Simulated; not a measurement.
# Charge state +1 of V_O-V_Mg in MgO (Fm-3m)

How does the lattice of MgO (Fm-3m) respond to V_O-V_Mg at charge +1, and which states lie at the filling edge? The model is a cell of 54 host atoms with 1 O and 1 Mg taken out.

Calculated with an electronic-structure code; plane-wave PAW DFT, r2SCAN; relaxation and single points of a defect supercell at fixed charge in a uniform background.

## 1. Set-up

The cell holds 52 atoms: 26 Mg and 26 O. Its edges and angles: a = 8.925 Å, b = 8.925 Å, c = 8.925 Å, α = 60.0°, β = 60.0°, γ = 60.0°. It derives from MgO (space group Fm-3m). Nearest the centre at fractional (0.417, 0.583, 0.583): Mg28 at 2.35 Å, Mg32 at 2.35 Å, O12 at 2.35 Å, Mg45 at 2.35 Å, Mg49 at 2.35 Å, O29 at 2.35 Å, O16 at 2.35 Å, O33 at 2.35 Å. The cell carries charge +1.

Screening for the image-charge correction: ε∞ = 3.24, ε0 = 10.37, from a response run on this crystal (DFPT, PBEsol) at that run's own cell.

The cell's shortest repeat is 8.9 Å.

The run is spin-polarised, with the moment locked to 1 μB.

## 2. Relaxation, r2SCAN

Random displacements of about 0.05 Å break the site symmetry at the start, so that the relaxation can reach a distorted minimum if there is one. Forces are taken at one point at (¼, ¼, ¼). The cell holds 1 electron fewer than the neutral one, with a uniform background that keeps it neutral on the whole. The electron count is odd, so at least one spin is unpaired; this run locks the moment at 1 μB.

qp1_M1.relax/input.yaml reads:

```yaml
crystal:
  lattice:
    - [0.0, 6.31124291, 6.31124291]
    - [6.31124291, 0.0, 6.31124291]
    - [6.31124291, 6.31124291, 0.0]
  atoms:
    - { symbol: Mg, position: [0.0, 0.0, 0.0] }
    - { symbol: O, position: [0.16666667, 0.16666667, 0.16666667] }
    - { symbol: Mg, position: [0.0, 0.0, 0.33333333] }
    - { symbol: O, position: [0.16666667, 0.16666667, 0.5] }
    - { symbol: Mg, position: [0.0, 0.0, 0.66666667] }
    - { symbol: O, position: [0.16666667, 0.16666667, 0.83333333] }
    - { symbol: Mg, position: [0.0, 0.33333333, 0.0] }
    - { symbol: O, position: [0.16666667, 0.5, 0.16666667] }
    - { symbol: Mg, position: [0.0, 0.33333333, 0.33333333] }
    - { symbol: O, position: [0.16666667, 0.5, 0.5] }
    - { symbol: Mg, position: [0.0, 0.33333333, 0.66666667] }
    - { symbol: O, position: [0.16666667, 0.5, 0.83333333] }
    - { symbol: Mg, position: [0.0, 0.66666667, 0.0] }
    - { symbol: O, position: [0.16666667, 0.83333333, 0.16666667] }
    - { symbol: Mg, position: [0.0, 0.66666667, 0.33333333] }
    - { symbol: O, position: [0.16666667, 0.83333333, 0.5] }
    - { symbol: Mg, position: [0.0, 0.66666667, 0.66666667] }
    - { symbol: O, position: [0.16666667, 0.83333333, 0.83333333] }
    - { symbol: Mg, position: [0.33333333, 0.0, 0.0] }
    - { symbol: O, position: [0.5, 0.16666667, 0.16666667] }
    - { symbol: Mg, position: [0.33333333, 0.0, 0.33333333] }
    - { symbol: O, position: [0.5, 0.16666667, 0.5] }
    - { symbol: Mg, position: [0.33333333, 0.0, 0.66666667] }
    - { symbol: O, position: [0.5, 0.16666667, 0.83333333] }
    - { symbol: Mg, position: [0.33333333, 0.33333333, 0.0] }
    - { symbol: O, position: [0.5, 0.5, 0.16666667] }
    - { symbol: Mg, position: [0.33333333, 0.33333333, 0.33333333] }
    - { symbol: Mg, position: [0.33333333, 0.33333333, 0.66666667] }
    - { symbol: O, position: [0.5, 0.5, 0.83333333] }
    - { symbol: Mg, position: [0.33333333, 0.66666667, 0.0] }
    - { symbol: O, position: [0.5, 0.83333333, 0.16666667] }
    - { symbol: Mg, position: [0.33333333, 0.66666667, 0.33333333] }
    - { symbol: O, position: [0.5, 0.83333333, 0.5] }
    - { symbol: O, position: [0.5, 0.83333333, 0.83333333] }
    - { symbol: Mg, position: [0.66666667, 0.0, 0.0] }
    - { symbol: O, position: [0.83333333, 0.16666667, 0.16666667] }
    - { symbol: Mg, position: [0.66666667, 0.0, 0.33333333] }
    - { symbol: O, position: [0.83333333, 0.16666667, 0.5] }
    - { symbol: Mg, position: [0.66666667, 0.0, 0.66666667] }
    - { symbol: O, position: [0.83333333, 0.16666667, 0.83333333] }
    - { symbol: Mg, position: [0.66666667, 0.33333333, 0.0] }
    - { symbol: O, position: [0.83333333, 0.5, 0.16666667] }
    - { symbol: Mg, position: [0.66666667, 0.33333333, 0.33333333] }
    - { symbol: O, position: [0.83333333, 0.5, 0.5] }
    - { symbol: Mg, position: [0.66666667, 0.33333333, 0.66666667] }
    - { symbol: O, position: [0.83333333, 0.5, 0.83333333] }
    - { symbol: Mg, position: [0.66666667, 0.66666667, 0.0] }
    - { symbol: O, position: [0.83333333, 0.83333333, 0.16666667] }
    - { symbol: Mg, position: [0.66666667, 0.66666667, 0.33333333] }
    - { symbol: O, position: [0.83333333, 0.83333333, 0.5] }
    - { symbol: Mg, position: [0.66666667, 0.66666667, 0.66666667] }
    - { symbol: O, position: [0.83333333, 0.83333333, 0.83333333] }
  host:
    repeats: [3, 3, 3]
    atoms:
      - { symbol: Mg, position: [0.0, 0.0, 0.0] }
      - { symbol: O, position: [0.5, 0.5, 0.5] }
total_charge: 1
basis:
  ecutwfc: 500
  xc_grid: 2
hamiltonian:
  xc: r2scan
  pseudopotentials: { kind: paw, paw: { folder: soft_1 } }
kpoints:
  mp_grid: { grid: [1, 1, 1], shift: [0.25, 0.25, 0.25] }
magnetization:
  spin_polarized: true
  initial_magnetization: 1
  spin_locking: { lock_magnetization: hard }
scf:
  occupations: { method: fixed }
  max_iter: 80
output:
  forces: true
  charged_corrections:
    epsilon: 3.24
    static_epsilon: 10.37
    defect_position: [0.416667, 0.583333, 0.583333]
relax:
  f_tol: 0.02
  max_steps: 80
  random_displacement: { amplitude: 0.05, seed: 9589 }
checkpoint:
  write: "../qp1_M1.relax.run"
  compress: false
  write_wavefunctions: true
  write_every: 100000
```

Started as:

```sh
> dft run input.yaml --threads 4 --pin off --max-ram 7536MiB --backend cpu --events-out ev --progress --plain --runs-dir out
```

Numbers of over 12 decimals in the logs are rounded to 6 here.

The log of the run:

```text
[... repeated set-up lines and file paths are left out, and long positions are rounded to six places ...]
Warning: This run holds its total moment fixed (magnetization.spin_locking.lock_magnetization: hard) and mixes its density by anderson or broyden (scf.mixing.algorithm, typed or taken by auto). [...]
Engine: dft, aarch64-unknown-linux-gnu
Pseudopotentials: kind: paw
Pseudopotential: Mg, paw, valence charge 10, recommended cutoff 500 eV (meta_gga), soft_1/Mg.paw
Pseudopotential: O, paw, valence charge 6, recommended cutoff 500 eV (meta_gga), soft_1/O.paw
Functional definition: r2SCAN
  parameter k0 = 0.174
  parameter k1 = 0.065
  parameter a1 = 4.9479
  exchange = r2scan_x(k0 = k0, k1 = k1, a1 = a1)
  correlation = r2scan_c
Crystal: 52 atoms, lattice volume = 502.776 Å³
Basis set: ecut = 500 eV, 12675 PW (Γ), exchange–correlation on 144×144×144 points (8 copies of the dense FFT grid, shifted against one another)
Bands: 260, of which v1, the nominal top of the filled ones, is band 208 counted from 1 (207 counted from 0)
Symmetry: 1 space group operations
k-points: 1
Non-local potential: Mg, projectors of the file, l = 0: 3, l = 1: 2, l = 2: 1
Non-local potential: O, projectors of the file, l = 0: 2, l = 1: 2, l = 2: 1
PAW form: soft (Blöchl's): semilocal exchange-correlation on the pseudo side does not see the compensation charge
PAW frozen core: Mg, regenerated for the run's functional (the file was generated under x = pbe(κ = 0.804, μ = 0.219515), c = pbe(β = 0.066725))
PAW frozen core: O, regenerated for the run's functional (the file was generated under x = pbe(κ = 0.804, μ = 0.219515), c = pbe(β = 0.066725))
PAW one-centre angular grid: Mg, 302 points (default); XC on 224 Gauss nodes
PAW one-centre angular grid: O, 302 points (default); XC on 160 Gauss nodes
Initial density: superposition of atomic densities (chi_scale 0.1, normalization cell, long waves kept (reshape's long-wave potential 0.29 eV rms))
Starting moments: Σ|m| = 1 μB on 52 of 52 sites
Initial wavefunctions: pseudopotential atomic-orbital guess
Functional: x = r2scan, c = r2scan; τ floored in thin density (d = 2e-4 eV/Å³)
SCF iter   1: F=—  HF=-64946.912741 eV  |F-HF|=—  |Δ(HF+E_count)|=         —  Δρ=4.59e-2 (↑4.05e-2 ↓4.59e-2)  dr2=2.25e1  dr2_τ=4.45e-1  dr2_m=2.50e-1  M=1.000 μB ∫|m|=1.066 μB  β_m=1.20  ethr=3.10e-3  ⟨swp⟩=5.0  Hψ=1502  notcnv=0  defer=100
preconditioner: auto → Resta (q_TF=auto, 2.642 Å⁻¹)  ε∞=3.1  [insulator: Δε(μ)=0.044 eV  Ē_g=16.604 eV  n_scr=168 (ndim 8)  ℏωp=23.8 eV  f_vac=0.003  ε∞_Penn≈3.1]
spin=Collinear: Resta preconditioning applied to the charge; magnetization (m = ρ↑ − ρ↓) channel mixes plain (no charge-response kernel on spin).
SCF iter   2: F=—  HF=-64951.171367 eV  |F-HF|=—  |Δ(HF+E_count)|=    4.26e0  Δρ=3.59e-2 (↑2.98e-2 ↓3.59e-2)  dr2=1.36e1  dr2_τ=1.47e-1  dr2_m=6.02e-1  M=1.000 μB ∫|m|=1.210 μB  β_m=1.20  ethr=3.10e-3  ⟨swp⟩=3.0  Hψ=977  notcnv=0  defer=101  κ⁻¹=1.0e0(r=1)
SCF iter   3: F=—  HF=-64952.604808 eV  |F-HF|=—  |Δ(HF+E_count)|=    1.43e0  Δρ=2.22e-2 (↑2.16e-2 ↓2.22e-2)  dr2=6.99e0  dr2_τ=5.92e-2  dr2_m=1.43e-2  M=1.000 μB ∫|m|=1.177 μB  β_m=1.20  ethr=3.10e-3  ⟨swp⟩=2.0  Hψ=606  notcnv=0  defer=101  κ⁻¹=2.2e-1(r=2)
SCF iter   4: F=—  HF=-64955.221962 eV  |F-HF|=—  |Δ(HF+E_count)|=    2.62e0  Δρ=3.28e-2 (↑8.24e-3 ↓3.28e-2)  dr2=6.72e0  dr2_τ=1.90e-1  dr2_m=1.22e0  M=1.000 μB ∫|m|=1.332 μB  β_m=1.20  ethr=1.68e-3  ⟨swp⟩=3.0  Hψ=924  notcnv=0  defer=101  κ⁻¹=2.6e-2(r=3)
SCF iter   5: F=—  HF=-64955.447075 eV  |F-HF|=—  |Δ(HF+E_count)|=   2.25e-1  Δρ=2.16e-2 (↑5.38e-3 ↓2.16e-2)  dr2=3.15e0  dr2_τ=5.94e-2  dr2_m=4.95e-1  M=1.000 μB ∫|m|=1.260 μB  β_m=1.20  ethr=1.62e-3  ⟨swp⟩=2.0  Hψ=619  notcnv=0  defer=101  κ⁻¹=2.5e-2(r=4)
SCF iter   6: F=—  HF=-64955.463114 eV  |F-HF|=—  |Δ(HF+E_count)|=   1.60e-2  Δρ=1.56e-2 (↑4.10e-3 ↓1.56e-2)  dr2=1.81e0  dr2_τ=2.58e-2  dr2_m=2.37e-1  M=1.000 μB ∫|m|=1.252 μB  β_m=1.20  ethr=7.59e-4  ⟨swp⟩=2.0  Hψ=559  notcnv=0  defer=101  κ⁻¹=2.0e-3(r=5)
SCF iter   7: F=—  HF=-64955.472547 eV  |F-HF|=—  |Δ(HF+E_count)|=   9.43e-3  Δρ=1.81e-2 (↑3.59e-3 ↓1.81e-2)  dr2=2.33e0  dr2_τ=3.97e-2  dr2_m=3.65e-1  M=1.000 μB ∫|m|=1.294 μB  β_m=1.20  ethr=4.36e-4  ⟨swp⟩=2.0  Hψ=526  notcnv=0  defer=101  κ⁻¹=1.9e-3(r=6)
SCF iter   8: F=—  HF=-64955.520163 eV  |F-HF|=—  |Δ(HF+E_count)|=   4.76e-2  Δρ=1.91e-2 (↑2.63e-3 ↓1.91e-2)  dr2=2.33e0  dr2_τ=4.28e-2  dr2_m=4.18e-1  M=1.000 μB ∫|m|=1.281 μB  β_m=1.20  ethr=4.36e-4  ⟨swp⟩=2.0  Hψ=587  notcnv=0  defer=101  κ⁻¹=1.3e-3(r=7)
SCF iter   9: F=—  HF=-64955.462094 eV  |F-HF|=—  |Δ(HF+E_count)|=   5.81e-2  Δρ=1.25e-2 (↑1.83e-3 ↓1.25e-2)  dr2=1.13e0  dr2_τ=1.69e-2  dr2_m=1.76e-1  M=1.000 μB ∫|m|=1.260 μB  β_m=1.20  ethr=4.36e-4  ⟨swp⟩=2.0  Hψ=646  notcnv=0  defer=100  κ⁻¹=6.1e-4(r=8)
SCF iter  10: F=—  HF=-64955.461486 eV  |F-HF|=—  |Δ(HF+E_count)|=   6.08e-4  Δρ=1.31e-2 (↑1.18e-3 ↓1.31e-2)  dr2=1.13e0  dr2_τ=1.78e-2  dr2_m=1.97e-1  M=1.000 μB ∫|m|=1.249 μB  β_m=1.20  ethr=2.72e-4  ⟨swp⟩=2.0  Hψ=432  notcnv=0  defer=101  κ⁻¹=3.5e-4(r=8)
SCF iter  11: F=—  HF=-64955.455124 eV  |F-HF|=—  |Δ(HF+E_count)|=   6.36e-3  Δρ=1.22e-2 (↑1.02e-3 ↓1.22e-2)  dr2=1.00e0  dr2_τ=1.58e-2  dr2_m=1.69e-1  M=1.000 μB ∫|m|=1.242 μB  β_m=1.20  ethr=2.72e-4  ⟨swp⟩=1.0  Hψ=424  notcnv=0  defer=96  κ⁻¹=3.1e-4(r=8)
SCF iter  12: F=—  HF=-64955.454071 eV  |F-HF|=—  |Δ(HF+E_count)|=   1.05e-3  Δρ=1.10e-2 (↑6.47e-4 ↓1.10e-2)  dr2=8.24e-1  dr2_τ=1.33e-2  dr2_m=1.40e-1  M=1.000 μB ∫|m|=1.253 μB  β_m=1.20  ethr=2.42e-4  ⟨swp⟩=1.5  Hψ=425  notcnv=0  defer=98  κ⁻¹=1.1e-4(r=8)
SCF iter  13: F=—  HF=-64955.455923 eV  |F-HF|=—  |Δ(HF+E_count)|=   1.85e-3  Δρ=1.15e-2 (↑3.65e-4 ↓1.15e-2)  dr2=9.08e-1  dr2_τ=1.42e-2  dr2_m=1.52e-1  M=1.000 μB ∫|m|=1.236 μB  β_m=1.20  ethr=1.98e-4  ⟨swp⟩=1.5  Hψ=425  notcnv=0  defer=96  κ⁻¹=4.5e-5(r=8)
SCF iter  14: F=—  HF=-64955.454264 eV  |F-HF|=—  |Δ(HF+E_count)|=   1.66e-3  Δρ=6.06e-3 (↑2.58e-4 ↓6.06e-3)  dr2=2.23e-1  dr2_τ=3.85e-3  dr2_m=4.23e-2  M=1.000 μB ∫|m|=1.215 μB  β_m=1.20  ethr=1.98e-4  ⟨swp⟩=1.5  Hψ=491  notcnv=0  defer=96  κ⁻¹=4.4e-5(r=8)
SCF iter  15: F=—  HF=-64955.452932 eV  |F-HF|=—  |Δ(HF+E_count)|=   1.33e-3  Δρ=4.53e-3 (↑2.08e-4 ↓4.53e-3)  dr2=1.29e-1  dr2_τ=2.19e-3  dr2_m=2.35e-2  M=1.000 μB ∫|m|=1.208 μB  β_m=1.20  ethr=5.38e-5  ⟨swp⟩=1.0  Hψ=424  notcnv=0  defer=96  κ⁻¹=2.4e-5(r=8)
SCF iter  16: F=—  HF=-64955.452530 eV  |F-HF|=—  |Δ(HF+E_count)|=   4.01e-4  Δρ=3.83e-3 (↑2.06e-4 ↓3.83e-3)  dr2=9.35e-2  dr2_τ=1.52e-3  dr2_m=1.67e-2  M=1.000 μB ∫|m|=1.203 μB  β_m=1.20  ethr=3.11e-5  ⟨swp⟩=1.0  Hψ=424  notcnv=0  defer=96  κ⁻¹=5.2e-6(r=8)
[...]
SCF iter  26: F=—  HF=-64958.609908 eV  |F-HF|=—  |Δ(HF+E_count)|=   4.44e-6  Δρ=1.26e-4 (↑6.66e-6 ↓1.26e-4)  dr2=1.11e-4  dr2_τ=1.68e-6  dr2_m=1.82e-5  M=1.000 μB ∫|m|=1.163 μB  β_m=1.20  ethr=9.97e-9  ⟨swp⟩=2.5  Hψ=610  notcnv=0  defer=94  κ⁻¹=2.3e-5(r=8)
SCF iter  27: F=—  HF=-64958.609903 eV  |F-HF|=—  |Δ(HF+E_count)|=   4.33e-6  Δρ=1.89e-5 (↑4.86e-6 ↓1.89e-5)  dr2=2.74e-6  dr2_τ=3.63e-8  dr2_m=4.04e-7  M=1.000 μB ∫|m|=1.163 μB  β_m=1.20  ethr=9.97e-9  ⟨swp⟩=2.0  Hψ=515  notcnv=0  defer=94  κ⁻¹=1.4e-5(r=8)
SCF iter  28: F=—  HF=-64958.609903 eV  |F-HF|=—  |Δ(HF+E_count)|=   9.28e-9  Δρ=8.34e-6 (↑2.58e-6 ↓8.34e-6)  dr2=3.98e-7  dr2_τ=7.02e-9  dr2_m=6.77e-8  M=1.000 μB ∫|m|=1.163 μB  β_m=1.20  ethr=6.61e-10  ⟨swp⟩=2.0  Hψ=585  notcnv=0  defer=94  κ⁻¹=5.2e-6(r=8)
SCF iter  29: F=—  HF=-64958.609904 eV  |F-HF|=—  |Δ(HF+E_count)|=   1.01e-7  Δρ=1.79e-5 (↑1.21e-6 ↓1.79e-5)  dr2=2.20e-6  dr2_τ=3.26e-8  dr2_m=3.77e-7  M=1.000 μB ∫|m|=1.163 μB  β_m=1.20  ethr=9.59e-11  ⟨swp⟩=2.5  Hψ=615  notcnv=0  defer=94  κ⁻¹=1.7e-6(r=8)
SCF iter  30: F=—  HF=-64958.609903 eV  |F-HF|=—  |Δ(HF+E_count)|=   7.26e-8  Δρ=1.87e-6 (↑7.78e-7 ↓1.87e-6)  dr2=2.80e-8  dr2_τ=4.31e-10  dr2_m=3.84e-9  M=1.000 μB ∫|m|=1.163 μB  β_m=1.20  ethr=2.41e-11  ⟨swp⟩=2.0  Hψ=1485  notcnv=0  κ⁻¹=1.4e-6(r=8)
SCF iter  31: F=-64958.609903 eV  HF=-64958.609903 eV  |F-HF|=1.89e-10  |Δ(HF+E_count)|=   1.43e-9  Δρ=6.00e-7 (↑4.51e-7 ↓6.00e-7)  dr2=2.66e-9  dr2_τ=4.04e-11  dr2_m=1.05e-10  M=1.000 μB ∫|m|=1.163 μB  ethr=6.74e-12  ⟨swp⟩=3.0  Hψ=1076  notcnv=0
SCF 8 converged in 31 iterations: F = -64958.609903 eV  dr2 = 2.66e-9
relax step   8: F+E_penalty+E_count = -64958.60990344 eV  Δ(F+E_penalty+E_count) = -3.846e-3 eV  max|allowed force component| = 1.996e-2 eV/Å  Δτ_max = 0.0070 Å  (31 SCF iters, accepted)
NSCF: frozen V_eff on 1 k-points
the band table was solved once a step of the walk had ended and its energy, with any forces and stress, was formed, with the checks that follow a solve (2240 applications of the Hamiltonian). They found nothing against the state; [...]
iter 1 solved again at ethr=1.00e-12 eV; its pass at ethr=3.10e-3 eV (dr2=2.85e-9 eV) is discarded
SCF iter   1: F=—  HF=-64958.609903 eV  |F-HF|=—  |Δ(HF+E_count)|=         —  Δρ=6.00e-7 (↑4.52e-7 ↓6.00e-7)  dr2=2.66e-9  dr2_τ=4.04e-11  dr2_m=1.05e-10  M=1.000 μB ∫|m|=1.163 μB  β_m=1.20  ethr=1.00e-12  ⟨swp⟩=2.0  Hψ=1822  notcnv=0
SCF iter   2: F=-64958.609903 eV  HF=-64958.609903 eV  |F-HF|=5.46e-10  |Δ(HF+E_count)|=  3.42e-10  Δρ=5.49e-7 (↑3.71e-7 ↓5.49e-7)  dr2=1.92e-9  dr2_τ=2.85e-11  dr2_m=1.09e-10  M=1.000 μB ∫|m|=1.163 μB  ethr=1.00e-12  ⟨swp⟩=2.0  Hψ=941  notcnv=0
SCF 9 converged in 2 iterations: F = -64958.609903 eV  dr2 = 1.92e-9
NSCF: frozen V_eff on 1 k-points
the band table was solved once a step of the walk had ended and its energy, with any forces and stress, was formed, with the checks that follow a solve (1564 applications of the Hamiltonian). They found nothing against the state; [...]
SCF converged after 2 iterations
Stability not checked: this state was not tested for a lower state beside it, because the mixer in use, unlike msr1, does not test its closes by its own steps (another_mixer; see scf.mixing.algorithm and scf.lower_state_search)
Magnetization: 1.0000 μB (208.0000 up, 207.0000 down)
Absolute magnetization: 1.1614 μB (∫|ρ↑−ρ↓|, with the PAW one-centre terms)
Spin contamination: 0.0030 ħ² per cell (⟨S²⟩ above its minimum at these occupations)
Per-site moments (μB) at R_I (Å): [(0.00102067, 0.844325), (0.012646, 0.863586), (-3.848106131005027e-5, 0.822781), [... 49 left out ...]
Free energy (F): -64958.609903 eV
Harris-Foulkes:  -64958.609903 eV  (|F-HF|=5.46e-10)
Internal energy: -64958.609903 eV  (E = F + TS)
E sigma→0 (E₀):  -64958.609903 eV
Fermi energy:    7.356843 (↑ 7.284951, ↓ 7.356843) eV
--- Per-component energies (eV) ---
  E_band       = -8329.251604
  E_kinetic    = 6339.682346
  E_local      = -46462.584046  (includes V_loc(G=0)·N_el)
  E_nonlocal   = 6413.203934
  E_hartree    = 15751.058741
  E_xc         = -2553.232166
  E_vxc        = -3679.204115  (∫ρ·V_xc dr)
  E_paw        = -12197.523313  (= ΣΔE_a)
  E_vpaw       = -2678.467878  (= ΣTr[D̂ρ^β])
  E_aug_tail   = 0.006640  (compensation charges beyond the density's cutoff)
  E_vtau       = 235.993564  (kinetic-family band-sum trace: ∫τ·v_τ [+ j·A + Jᵃ·Aᵃ] dr)
  E_ewald      = -32247.710161
  E_core_change = -1.511879  (= ΣΔE_core)
  E_smearing   = -0.000000  (= −TS)
  E_closure    = 0.000000  (closes the sum)
  E_deformation_potential = 17.658951  (in the stress; not in F)
  Σ components = -64958.609903   (vs F -64958.609903, Δ=0.00e0)
--- Forces (eV/Å), atoms counted from 1 ---
  atom   1  Mg     0.01967972     0.00841576    -0.00565315
  atom   2  O     -0.00289926    -0.00287573     0.00479833
  [... 7 atoms left out ...]
  atom  10  O     -0.00117023    -0.00196329    -0.00041723
  [... 1 atom left out ...]
  atom  12  O      0.00050909    -0.00049022    -0.00578036
  [... 3 atoms left out ...]
  atom  16  O      0.00236226    -0.00516599    -0.00713674
  [... 8 atoms left out ...]
  atom  25  Mg     0.00157133    -0.00713426    -0.01025324
  [... 2 atoms left out ...]
  atom  28  Mg     0.01680351    -0.01045836    -0.01802724
  atom  29  O      0.00090028     0.00120052    -0.00117307
  [... 2 atoms left out ...]
  atom  32  Mg     0.01877222    -0.00793925    -0.00760328
  atom  33  O      0.00422239     0.00392725     0.00869404
  [... 11 atoms left out ...]
  atom  45  Mg     0.00135378    -0.00611110     0.00079263
  [... 3 atoms left out ...]
  atom  49  Mg     0.01056066    -0.00129421     0.00479494
  [... 3 atoms left out ...]
  max |Σ_I F_I| component: 7.62e-3 eV/Å
--- Charged-cell corrections in eV (Makov–Payne, q = +1.000 e, ε = 10.370) ---
  F (periodic)     = -64958.609903  (uncorrected; the corrections below are reported, never added to it)
  E_corr1          = +0.252188  (monopole, q²α_M/2εL)
  F Makov-Payne    = -64958.357715  (F + E_corr1; no measured alignment; for a localised charge, not one spread in a band: unchecked)
  no potential alignment in this run, which stands beside a crystal: run the host's input off dft write-host-input, and read the two finished runs by dft place-levels (neither reads a slab, a wire or a sheet, whose cell leaves a vacuum)
--- Band table (eV) ---
  k-point 0 ↑: bands = ["-68.0359", "-68.0180", "-68.0161", "-67.9561", [... 252 left out ...] "20.7644", "20.7725", "20.7986", "20.8997"]
  k-point 0 ↓: bands = ["-68.0364", "-68.0185", "-68.0161", "-67.9563", [... 252 left out ...] "20.7882", "20.8078", "20.8454", "20.9375"]
--- Relaxed structure (8 steps of the walk, 7 accepted, 0 SCFs on fresh bases) ---
  F+E_penalty+E_count = -64958.60990344 eV   max|allowed force component| = 1.996e-2 eV/Å
  atoms:
    - { symbol: Mg, position: [-0.001585, 0.002802, 0.001159] }
    - { symbol: O, position: [0.165008, 0.166629, 0.166574] }
    [... 7 atoms left out ...]
    - { symbol: O, position: [0.170552, 0.500825, 0.499778] }
    [... 1 atom left out ...]
    - { symbol: O, position: [0.157926, 0.488243, 0.840584] }
    [... 3 atoms left out ...]
    - { symbol: O, position: [0.158417, 0.841515, 0.487099] }
    [... 8 atoms left out ...]
    - { symbol: Mg, position: [0.331977, 0.340239, -0.006930] }
    [... 2 atoms left out ...]
    - { symbol: Mg, position: [0.314397, 0.323382, 0.684352] }
    - { symbol: O, position: [0.511323, 0.489189, 0.840265] }
    [... 2 atoms left out ...]
    - { symbol: Mg, position: [0.314735, 0.684822, 0.322250] }
    - { symbol: O, position: [0.510766, 0.841079, 0.488503] }
    [... 11 atoms left out ...]
    - { symbol: Mg, position: [0.677164, 0.322381, 0.683152] }
    [... 3 atoms left out ...]
    - { symbol: Mg, position: [0.677352, 0.683452, 0.321413] }
    [... 3 atoms left out ...]
```

Wall time 7.1 min (4 threads of Arm Neoverse V1, shared host); peak memory 2.3 GiB.

[end of part 1 of 2]

[Logs are printed without paths, hosts, clocks, repeated set-up lines and the standing remarks that a program may print on its own settings, such as how far it seeks lower states.]

[Hosts, paths, dates, database ids (printed as entryN), source tags and the programs' standing remarks are cut or masked in the printed files.]

[A defect's name tells the site on which it was built; relaxed atoms can leave that site.]

[For some hosts the program warned that the k-mesh of the response run may be too coarse for force constants and the static dielectric constant; such warnings are not shown here.]
